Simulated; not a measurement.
## Where Sc_Sr puts its levels in the gap of SrO (Fm-3m)

Charge states of Sc_Sr in SrO (Fm-3m), set against the band edges. Model: a cell of 54 host atoms with 1 Sr taken out and 1 Sc put in.

Calculated with an electronic-structure code; place-levels on r2SCAN runs: charge-transition levels and formation energies with image-charge correction and potential alignment at the atomic sites; PAW set soft_1.

### 1. Set-up

The cell holds 54 atoms: 26 Sr, 27 O and 1 Sc. Its edges and angles: a = 10.947 Å, b = 10.947 Å, c = 10.947 Å, α = 60.0°, β = 60.0°, γ = 60.0°. It derives from SrO (space group Fm-3m). Nearest the centre at fractional (0.500, 0.500, 0.500): Sc27 at 0.00 Å, O30 at 2.58 Å, O36 at 2.58 Å, O52 at 2.58 Å, O48 at 2.58 Å, O46 at 2.58 Å, O34 at 2.58 Å, Sr11 at 3.65 Å.

The host's dielectric constants go in as inputs: 3.86 for the electrons alone, 21.43 with the ions, computed on the host (DFPT, PBEsol, on the r2SCAN cell), and a cell off the functional's own equilibrium shifts the ionic part.

The cell's shortest repeat is 10.9 Å.

### 2. What was run first

Levels follow from differences of total energies between charge states, each relaxed by itself.

Random displacements of about 0.05 Å break the site symmetry at the start, so that the relaxation can reach a distorted minimum if there is one. Forces are taken at one point at (¼, ¼, ¼). The cell holds 1 electron more than the neutral one, with a uniform background that keeps it neutral on the whole.

The sampling was tested on the host first: at the k-points planned (1x1x1 shifted 0.25 0.25 0.25) its energy lies 0.003 eV an atom from the dense-mesh value, under the bound of 0.02 eV set for this test; that bounds the host's error, not the defect's.

One state's input; the others differ in charge, spin, start and seed, and in occupations where the table says so.

qm1.relax/input.yaml

```yaml
crystal:
  lattice:
    - [0.0, 7.74040792, 7.74040792]
    - [7.74040792, 0.0, 7.74040792]
    - [7.74040792, 7.74040792, 0.0]
  atoms:
    - { symbol: Sr, position: [0.16666667, 0.16666667, 0.16666667] }
    - { symbol: O, position: [0.0, 0.0, 0.0] }
[... 6 atom lines left out ...]
    - { symbol: Sr, position: [0.16666667, 0.5, 0.5] }
[... 1 atom line left out ...]
    - { symbol: Sr, position: [0.16666667, 0.5, 0.83333333] }
[... 3 atom lines left out ...]
    - { symbol: Sr, position: [0.16666667, 0.83333333, 0.5] }
[... 2 atom lines left out ...]
    - { symbol: O, position: [0.0, 0.66666667, 0.66666667] }
[... 2 atom lines left out ...]
    - { symbol: Sr, position: [0.5, 0.16666667, 0.5] }
[... 1 atom line left out ...]
    - { symbol: Sr, position: [0.5, 0.16666667, 0.83333333] }
[... 1 atom line left out ...]
    - { symbol: Sr, position: [0.5, 0.5, 0.16666667] }
[... 1 atom line left out ...]
    - { symbol: Sc, position: [0.5, 0.5, 0.5] }
[... 1 atom line left out ...]
    - { symbol: Sr, position: [0.5, 0.5, 0.83333333] }
    - { symbol: O, position: [0.33333333, 0.33333333, 0.66666667] }
    - { symbol: Sr, position: [0.5, 0.83333333, 0.16666667] }
[... 1 atom line left out ...]
    - { symbol: Sr, position: [0.5, 0.83333333, 0.5] }
    - { symbol: O, position: [0.33333333, 0.66666667, 0.33333333] }
[... 1 atom line left out ...]
    - { symbol: O, position: [0.33333333, 0.66666667, 0.66666667] }
[... 2 atom lines left out ...]
    - { symbol: Sr, position: [0.83333333, 0.16666667, 0.5] }
[... 3 atom lines left out ...]
    - { symbol: Sr, position: [0.83333333, 0.5, 0.16666667] }
[... 1 atom line left out ...]
    - { symbol: Sr, position: [0.83333333, 0.5, 0.5] }
    - { symbol: O, position: [0.66666667, 0.33333333, 0.33333333] }
[... 1 atom line left out ...]
    - { symbol: O, position: [0.66666667, 0.33333333, 0.66666667] }
[... 3 atom lines left out ...]
    - { symbol: O, position: [0.66666667, 0.66666667, 0.33333333] }
[... 1 atom line left out ...]
    - { symbol: O, position: [0.66666667, 0.66666667, 0.66666667] }
  host:
    repeats: [3, 3, 3]
    atoms:
      - { symbol: Sr, position: [0.5, 0.5, 0.5] }
      - { symbol: O, position: [0.0, 0.0, 0.0] }
total_charge: -1
basis:
  ecutwfc: 500
  xc_grid: 2
hamiltonian:
  xc: r2scan
  pseudopotentials: { kind: paw, paw: { folder: soft_1 } }
kpoints:
  mp_grid: { grid: [1, 1, 1], shift: [0.25, 0.25, 0.25] }
scf:
  occupations: { method: fixed }
  max_iter: 100
output:
  forces: true
  charged_corrections:
    epsilon: 3.86
    static_epsilon: 21.43
    defect_position: [0.5, 0.5, 0.5]
relax:
  f_tol: 0.02
  max_steps: 80
  random_displacement: { amplitude: 0.05, seed: 7680 }
checkpoint:
  write: "../qm1.relax.run"
  compress: false
  write_wavefunctions: true
  write_every: 100000
```

Started as:

```bash
dft run input.yaml --threads 4 --pin off --max-ram 15073MiB --backend cpu --events-out ev --progress --plain --runs-dir out
```

Defect states can disperse in a cell of this size, so the energy is taken again at a 2×2×2 shifted mesh, on the relaxed structure.

The run of this state that the levels use, under r2SCAN:

qm1.point/input.yaml

```yaml
crystal:
  checkpoint: "../qm1.relax.run"
  host: checkpoint
total_charge: -1
basis:
  ecutwfc: 500
  xc_grid: 2
hamiltonian:
  xc: r2scan
  pseudopotentials: { kind: paw, paw: { folder: soft_1 } }
kpoints:
  mp_grid: { grid: [2, 2, 2], shift: [0.5, 0.5, 0.5] }
scf:
  occupations: { method: fermi_dirac, width: 0.01 }
  max_iter: 100
output:
  forces: true
  eigenvalues: true
  charged_corrections:
    epsilon: 3.86
    static_epsilon: 21.43
    defect_position: [0.5, 0.5, 0.5]
  eigenstates: { localisation: true }
  populations: true
  band_densities: [{ bands: [v1, v1] }, { bands: [c1, c1] }]
  write_density: true
  write_potential: true
  volumetric_format: npy
  elf: true
checkpoint:
  read: "../qm1.relax.run"
  write: "../qm1.point.run"
  compress: false
  write_wavefunctions: false
  write_every: 100000
```

Relaxations under r2SCAN at one point at (¼, ¼, ¼); times on 4 threads of Intel Xeon 6975P-C (Granite Rapids), shared host:

| charge | moment (μB) | occupations | outcome | steps | largest displacement against the far atoms (Å) | time |
| --- | --- | --- | --- | --- | --- | --- |
| −1 | 0 | fixed | converged | 12 | 0.30 | 1.7 min |
| −1 | 2 | fixed | converged | 9 | 0.29 | 3.7 min |
| 0 | 1 | fixed | converged | 9 | 0.32 | 3.8 min |
| +1 | 0 | fixed | converged | 6 | 0.32 | 53 s |

Single points under r2SCAN at a 2×2×2 shifted mesh; times on 4 threads of Intel Xeon 6975P-C (Granite Rapids), shared host:

| charge | moment (μB) | occupations | outcome | time |
| --- | --- | --- | --- | --- |
| −1 | 0 | fermi-dirac | converged | 54 s |
| −1 | 2 | fermi-dirac | converged | 2.3 min |
| 0 | 1 | fermi-dirac | converged | 2 min |
| +1 | 0 | fermi-dirac | converged | 49 s |

Distances (Å) from Sc27 to the nearest atoms after relaxation with r2SCAN:

| charge | moment (μB) | 1. | 2. | 3. | 4. | 5. | 6. |
| --- | --- | --- | --- | --- | --- | --- | --- |
| −1 | 0 | O 2.28 | O 2.28 | O 2.28 | O 2.29 | O 2.29 | O 2.29 |
| −1 | 2 | O 2.29 | O 2.29 | O 2.29 | O 2.29 | O 2.29 | O 2.30 |
| 0 | 1 | O 2.26 | O 2.26 | O 2.29 | O 2.29 | O 2.29 | O 2.30 |
| +1 | 0 | O 2.26 | O 2.26 | O 2.26 | O 2.26 | O 2.26 | O 2.27 |

### 3. Placing the levels, r2SCAN

A charged cell interacts with its images and the background, and its potential has another zero than the host's. place-levels removes the first by a point-charge model, screened by the static dielectric constant since the ions have relaxed around the charge, and the second by comparing potentials at atoms far from the defect.

The host is a run of the defect-free crystal in the same cutoffs, grids and k-points, so that basis and sampling errors cancel in part in the differences. Its band edges come from a run of the primitive cell that searches the zone for them. Chemical potentials are energies per atom of Sr (fcc) and Sc (hcp), run with the same functional and cutoff.

levels.point.yaml

```yaml
host:
  run: host.point.run
  levels_from: { run: edges.point.run }
states: [qm1.point.run, qm1_M2.point.run, q0_M1.point.run, qp1.point.run]
geometry_from:
  qm1.point.run: qm1.relax.run
  qm1_M2.point.run: qm1_M2.relax.run
  q0_M1.point.run: q0_M1.relax.run
  qp1.point.run: qp1.relax.run
chemical_potentials:
  Sr:
    energy: -3555.131429
    dataset: "<sha256 of the dataset>"
  Sc:
    energy: -2140.560492
    dataset: <sha256 of the dataset>
epsilon: 3.86
static_epsilon: 21.43
vertical:
  - { from: qm1.point.run, to: qm1.point_neutral.run }
  - { from: qm1_M2.point.run, to: qm1_M2.point_neutral.run }
  - { from: qp1.point.run, to: qp1.point_neutral.run }
```

Started as:

```bash
dft place-levels levels.point.yaml -- --threads 4 --pin off --max-ram 15073MiB
```

Numbers of over 12 decimals in the logs are rounded to 6 here.

The program printed:

```text
[... repeated set-up lines and file paths are left out, and long positions are rounded to six places ...]
(+1/0) 3.839 eV above the valence edge (+3.911 eV without the band-filling correction), in the conduction band
(0/-1) 3.852 eV above the valence edge (+4.094 eV without the band-filling correction), in the conduction band
formation energy of charge +1: -3.268 eV with the Fermi level at the valence edge
formation energy of charge 0: +0.571 eV with the Fermi level at the valence edge
formation energy of charge -1: +4.423 eV with the Fermi level at the valence edge
vertical -1 to 0: no energy, since no alignment is typed
  the change from vertical[0].from (qm1.point.run) to vertical[0].to (qm1.point_neutral.run): by its potential at epsilon 3.86 it is spread over the cell along a vector, with an rms radius of about 7.5 Å (4.3 4.3 4.3 Å across the planes of the cell's [...]
vertical -1 to 0: no energy, since no alignment is typed
  the change from vertical[1].from (qm1_M2.point.run) to vertical[1].to (qm1_M2.point_neutral.run): by its potential at epsilon 3.86 it stands at 0.500 0.501 0.498, with an rms radius of about 6.0 Å (3.5 3.5 3.5 Å across the planes of the cell's vectors); [...]
vertical +1 to 0: no energy, since no alignment is typed
  the change from vertical[2].from (qp1.point.run) to vertical[2].to (qp1.point_neutral.run): by its potential at epsilon 3.86 it is spread over the cell along a vector, with an rms radius of about 7.5 Å (4.3 4.3 4.3 Å across the planes of the cell's [...]
  edges by r2scan of host.levels_from (edges.point.run), its mesh sampled to repeats of 32.84 Å (the valence edge +0.086 eV and the conduction edge -0.223 eV from those of the host's own run), gap 3.799 eV; the host is sampled to repeats of 21.89 Å
  the defect's cells are sampled to repeats of 21.89 Å, like sampling
  charge +1: -110027.1597 eV with its correction of +0.030 eV, at epsilon 21.43, aligned at sites: -0.0699 eV, mean over 21 atomic sites at or beyond 5.47 Å from the defect at [0.5000, 0.5000, 0.5000], with +0.000000 for the charge's moments and without [...]
  charge 0: +0.000 eV for its dipole among its images, +0.000 omitted
  states[2] (q0_M1.point.run): levels filled in part (TS 0.002 eV): its energy is of no whole electron's
  charge -1: -110004.1228 eV with its correction of +0.142 eV, at epsilon 21.43, aligned at sites: -0.0426 eV, mean over 21 atomic sites at or beyond 5.47 Å from the defect at [0.5000, 0.5000, 0.5000], with +0.000000 for the charge's moments and without [...]
  states[0] (qm1.point.run): levels filled in part (TS 0.002 eV): its energy is of no whole electron's
  charge -1: states[1] (qm1_M2.point.run) stands 0.303 eV higher, with a moment of 2.00 μB against 0.00
  states[1] (qm1_M2.point.run): levels filled in part (TS 0.005 eV): its energy is of no whole electron's
  of states[3] (qp1.point.run): how wide its charge is, is not read beside other atoms or cores, and a band state would take no correction. [...]
  of states[2] (q0_M1.point.run): a band-filling correction moves a carrier to the host's band edge, which changes its energy by -0.073 eV; [...]
  of states[0] (qm1.point.run): it parts from the run at its places by a charge that spreads by about 4.3 Å along one vector (1.5 Å or more is wide), by its potential at epsilon 3.86, taken for that of held ions (one typed too small widens it), where the cell [...]
  of states[1] (qm1_M2.point.run): it parts from the run at its places by a charge that spreads by about 3.5 Å along one vector (1.5 Å or more is wide), by its potential at epsilon 3.86, taken for that of held ions (one typed too small widens it), where the [...]
  vertical[0].from (qm1.point.run): levels filled in part (TS 0.002 eV): its energy is of no whole electron's
  of vertical[0].from (qm1.point.run): it parts from the run at its places by a charge that spreads by about 4.3 Å along one vector (1.5 Å or more is wide), by its potential at epsilon 3.86, taken for that of held ions (one typed too small widens it), where [...]
  of vertical[0].to (qm1.point_neutral.run): its moments are held at its close (magnetization.spin_locking), by a field of 0.072 eV a Bohr magneton, and its energy and levels are of the state that this holds: a run that lets them go can end lower; [...]
  vertical[1].from (qm1_M2.point.run): levels filled in part (TS 0.005 eV): its energy is of no whole electron's
  of vertical[1].from (qm1_M2.point.run): its moments are held at its close (magnetization.spin_locking), by a field of 0.250 eV a Bohr magneton, and its energy and levels are of the state that this holds: a run that lets them go can end lower; [...]
  vertical[1].to (qm1_M2.point_neutral.run): levels filled in part (TS 0.003 eV): its energy is of no whole electron's
  of vertical[1].to (qm1_M2.point_neutral.run): its moments are held at its close (magnetization.spin_locking), by a field of 0.069 eV a Bohr magneton, and its energy and levels are of the state that this holds: a run that lets them go can end lower; [...]
  of vertical[2].from (qp1.point.run): it parts from the run at its places by a charge that spreads by about 4.3 Å along one vector (1.5 Å or more is wide), by its potential at epsilon 3.86, taken for that of held ions (one typed too small widens it), where [...]
  vertical[2].to (qp1.point_neutral.run): levels filled in part (TS 0.003 eV): its energy is of no whole electron's
  of vertical[2].to (qp1.point_neutral.run): its moments are held at its close (magnetization.spin_locking), by a field of 0.082 eV a Bohr magneton, and its energy and levels are of the state that this holds: a run that lets them go can end lower; [...]
```

The job ended after 0.4 s (4 threads of Intel Xeon 6975P-C (Granite Rapids), shared host).

Levels between the charges placed, in eV above the valence top:

|  | gap (eV) | (+1/0) | (0/−1) |
| --- | --- | --- | --- |
| r2SCAN | 3.80 | 3.84 | 3.85 |

Corrections by state:

| charge | moment (μB) | image terms and alignment (eV) | band filling (eV) | ε used | over the lowest of its charge, as the program ranks them, band filling apart (eV) |
| --- | --- | --- | --- | --- | --- |
| +1 | 0.0 | 0.030 | - | 21.43 | 0.000 |
| 0 | 1.0 | 0.000 | -0.073 | - | 0.000 |
| −1 | 0.0 | 0.142 | -0.314 | 21.43 | 0.000 |
| −1 | 2.0 | 0.147 | - | 21.43 | 0.303 |

The charged structures listed were also run neutral, and place-levels reads from each pair, by the potential or the spins, how wide the charge is by which they differ; that can be the carrier of either run.

| charge | rms radius (Å) | spread where it is widest against the cell (Å) | wide from (Å) | reading |
| --- | --- | --- | --- | --- |
| +1 | 7.5 | 4.32 | 1.55 | wide |
| −1 | 7.5 | 4.32 | 1.55 | wide |

The neutral runs of these pairs need not share the spin of the lowest neutral state, and very wide values only mean spread over the cell.

From the program's caveats on the states, each cut to its opening words:

- charge +1: how wide its charge is, is not read beside other atoms or cores, and a band state would take no correction
- charge +1, 0 (1 μB), −1, −1 (2 μB): its alignment with the host at atomic sites is doubtful: the cell is too small to show whether the defect's potential has decayed: take a larger one
- charge 0 (1 μB): a band-filling correction moves a carrier to the host's band edge, which changes its energy by -0.073 eV
- charge 0 (1 μB): its moments are held at its close (magnetization.spin_locking), by a field of 0.077 eV a Bohr magneton, and its energy and levels are of the state that this [...]
- charge 0 (1 μB), −1 (2 μB): flagged: stability check not made
- charge −1: it parts from the run at its places by a charge that spreads by about 4.3 Å along one vector (1.5 Å or more is wide), by its potential at epsilon 3.86, taken [...]
- charge −1: a band-filling correction moves a carrier to the host's band edge, which changes its energy by -0.314 eV
- charge −1: the host's ions (past the first shell or, of a walk that freed a part, those that it held) aren't shown at rest: they stand up to 0.039 Å off their sites, 0.63 [...]
- charge −1 (2 μB): it parts from the run at its places by a charge that spreads by about 3.5 Å along one vector (1.5 Å or more is wide), by its potential at epsilon 3.86, taken [...]
- charge −1 (2 μB): its moments are held at its close (magnetization.spin_locking), by a field of 0.250 eV a Bohr magneton, and its energy and levels are of the state that this [...]

The host's formation energy from the elements is -2.976 eV per atom; it sets how far the chemical potentials can move.

Formation energies (eV), O-rich (Δμ(O) = 0.00 eV, Δμ(Sr) = -5.95 eV, Δμ(Sc) = 0.00 eV):

| charge | Fermi level at the valence top | at the conduction bottom |
| --- | --- | --- |
| +1 | -9.22 | -5.42 |
| 0 | -5.38 | -5.38 |
| −1 | -1.53 | -5.33 |

Formation energies (eV), Sr-rich (Δμ(Sr) = 0.00 eV, Δμ(O) = -5.95 eV, Δμ(Sc) = 0.00 eV):

| charge | Fermi level at the valence top | at the conduction bottom |
| --- | --- | --- |
| +1 | -3.27 | 0.53 |
| 0 | 0.57 | 0.57 |
| −1 | 4.42 | 0.62 |

### 4. Effect of the sampling

The relaxations' own energies give the levels at their sampling, for comparison.

levels.relax_mesh.yaml

```yaml
host:
  run: host.relax.run
  levels_from: { run: edges.relax.run }
states: [qm1.relax.run, qm1_M2.relax.run, q0_M1.relax.run, qp1.relax.run]
chemical_potentials:
  Sr:
    energy: -3555.131429
    dataset: "<sha256 of the dataset>"
  Sc:
    energy: -2140.560492
    dataset: <sha256 of the dataset>
```

Started as:

```bash
dft place-levels levels.relax_mesh.yaml -- --threads 4 --pin off --max-ram 15073MiB
```

The program printed:

```text
[...]
formation energy of charge +1: -3.275 eV with the Fermi level at the valence edge
formation energy of charge 0: +0.571 eV with the Fermi level at the valence edge
formation energy of charge -1: +4.453 eV with the Fermi level at the valence edge
  edges by r2scan of host.levels_from (edges.relax.run), its mesh sampled to repeats of 32.84 Å (the valence edge +0.075 eV and the conduction edge -0.477 eV from those of the host's own run), gap 3.799 eV; the host is sampled to repeats of 10.95 Å
[... the lines on each state left out ...]
```

Wall time 0.13 s (4 threads).

Levels between neighbouring charges, in eV above the valence top:

|  | gap (eV) | (+1/0) | (0/−1) |
| --- | --- | --- | --- |
| one point at (¼, ¼, ¼) | 3.80 | 3.85 | 3.88 |
| a 2×2×2 shifted mesh | 3.80 | 3.84 | 3.85 |

Going from one point at (¼, ¼, ¼) to a 2×2×2 shifted mesh moves formation energies against the elements by up to 0.03 eV; band-filling terms, which differ between samplings, are in these energies.

### 5. What came out

```yaml
gap_of_the_host: 3.80 eV (r2SCAN)
level_plus_1_over_0: 3.84 eV above the valence top, past the conduction bottom (3.91 eV above the valence top without the band-filling term)
level_0_minus_1: 3.85 eV above the valence top, past the conduction bottom (4.09 eV above the valence top without the band-filling term)
lowest_of_the_charges_placed_just_above_the_valence_top_0p02_ev: +1
lowest_of_the_charges_placed_just_below_the_conduction_bottom_0p02_ev: +1
lowest_formation_energy_at_mid_gap_of_the_charges_run_o_rich: -7.32 eV
lowest_formation_energy_at_mid_gap_of_the_charges_run_sr_rich: -1.37 eV
```

**Reading.** Of the charges placed (−1, 0 and +1), +1 is the lowest from 0.02 eV above the valence top to 0.02 eV below the conduction bottom, a gap of 3.80 eV. Charges above +1 were not placed, so these runs say nothing of levels that involve them. States placed: +1 at 0 μB; 0 at 1 μB; −1 at 0 μB and 2 μB. Other spin states or structures, where not listed, weren't placed. The program finds carriers beyond a band edge of the host and adds a band-filling term at charge −1 (-0.31 eV) and 0 (-0.07 eV); steps to such a charge show no bound level, and a defect level inside a band would be read the same way. Sc is taken at its element; compounds, which aren't counted here, bound the chemical potentials and would shift these formation energies. The lowest formation energy (O-rich) is negative across the gap, so the defect would form by itself: these chemical potentials lie beyond what competing compounds allow, or the host is unstable against it. Going from one point at (¼, ¼, ¼) to a 2×2×2 shifted mesh moves formation energies against the elements by up to 0.03 eV; band-filling terms, which differ between samplings, are in these energies. The program doubts the alignment of potentials for at least one state, a sign that the cell is small. Keep in mind: r2SCAN makes the gap too small and tends to spread out bound carriers; where a gas molecule sets a chemical potential or the host's formation energy, its binding is uncorrected; force components of up to 0.11 eV/Å remain in a run at the final settings.

[Logs are printed without paths, hosts, clocks, repeated set-up lines and the standing remarks that a program may print on its own settings, such as how far it seeks lower states.]

[Hosts, paths, dates, database ids (printed as entryN), source tags and the programs' standing remarks are cut or masked in the printed files.]

[Where a table of states has a column of steps, it counts the stored structures, which are thinned; the runs took as many ionic steps or more.]

[A defect's name tells the site on which it was built; relaxed atoms can leave that site.]

[For some hosts the program warned that the k-mesh of the response run may be too coarse for force constants and the static dielectric constant; such warnings are not shown here.]
